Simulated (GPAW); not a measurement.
Computed results, one entry a study.

```
! title: SnSeS (P3m1): one start, several treatments of the self-energy
! method: DFT, LDA, plane waves, PAW (and 3 further levels or steps)
! program: GPAW 26.7.0
! settings of one run: cutoff 450 eV, GPAW PAW setups 1.2.1 data release, 3×3×2 k-mesh, nbands 272
! cost: 6 runs, 1.8 min in all on 4 MPI ranks of Arm Neoverse V2, shared host (the runs of this entry)
! notes: The cell and positions are those that the Materials Project relaxed with its own functionals (PBE, PBE+U or r2SCAN), kept fixed. Limits: no spin-orbit coupling. Bands and cutoff are finite, so the gap is not at the basis limit. The miss can reach some tenths of an eV and take either sign; the mesh is an error of its own. The program warns of a poor linear fit in the extrapolation of some level, so the extrapolated values are rough. The 3×3×2 mesh is coarse for this cell, which bears on the long-range parts of exchange and screening.
! G0W0, Godby-Needs plasmon pole: 2.049 eV
! one-shot HSE06: 2.124 eV
! G0W0, extrapolated in the cutoff: 2.052 eV
! one-shot Hartree-Fock: 7.429 eV
! G0W0, full frequency, Hilbert transform: 2.037 eV
! known limits: not at the basis limit; no spin-orbit coupling; coarse k mesh
CELL_PARAMETERS angstrom
3.76020 0.00000 0.00000
-1.88010 3.25643 0.00000
0.00000 0.00000 6.36403
ATOMIC_POSITIONS crystal
Sn 0.33333 0.66667 0.00765
Se 0.00000 0.00000 0.75771
S 0.66667 0.33333 0.23464
```

[Paths, hosts, dates, memory and timing lines, banners, echoed tables and standing remarks are left out of the program output.]

[Logs are printed without paths, hosts, clocks, repeated set-up lines and the standing remarks that a program may print on its own settings, such as how far it seeks lower states.]

[Runs of the session that timed out or met a known fault of the program may be left out.]

[Hosts, paths, dates, database ids (printed as entryN), source tags and the programs' standing remarks are cut or masked in the printed files.]
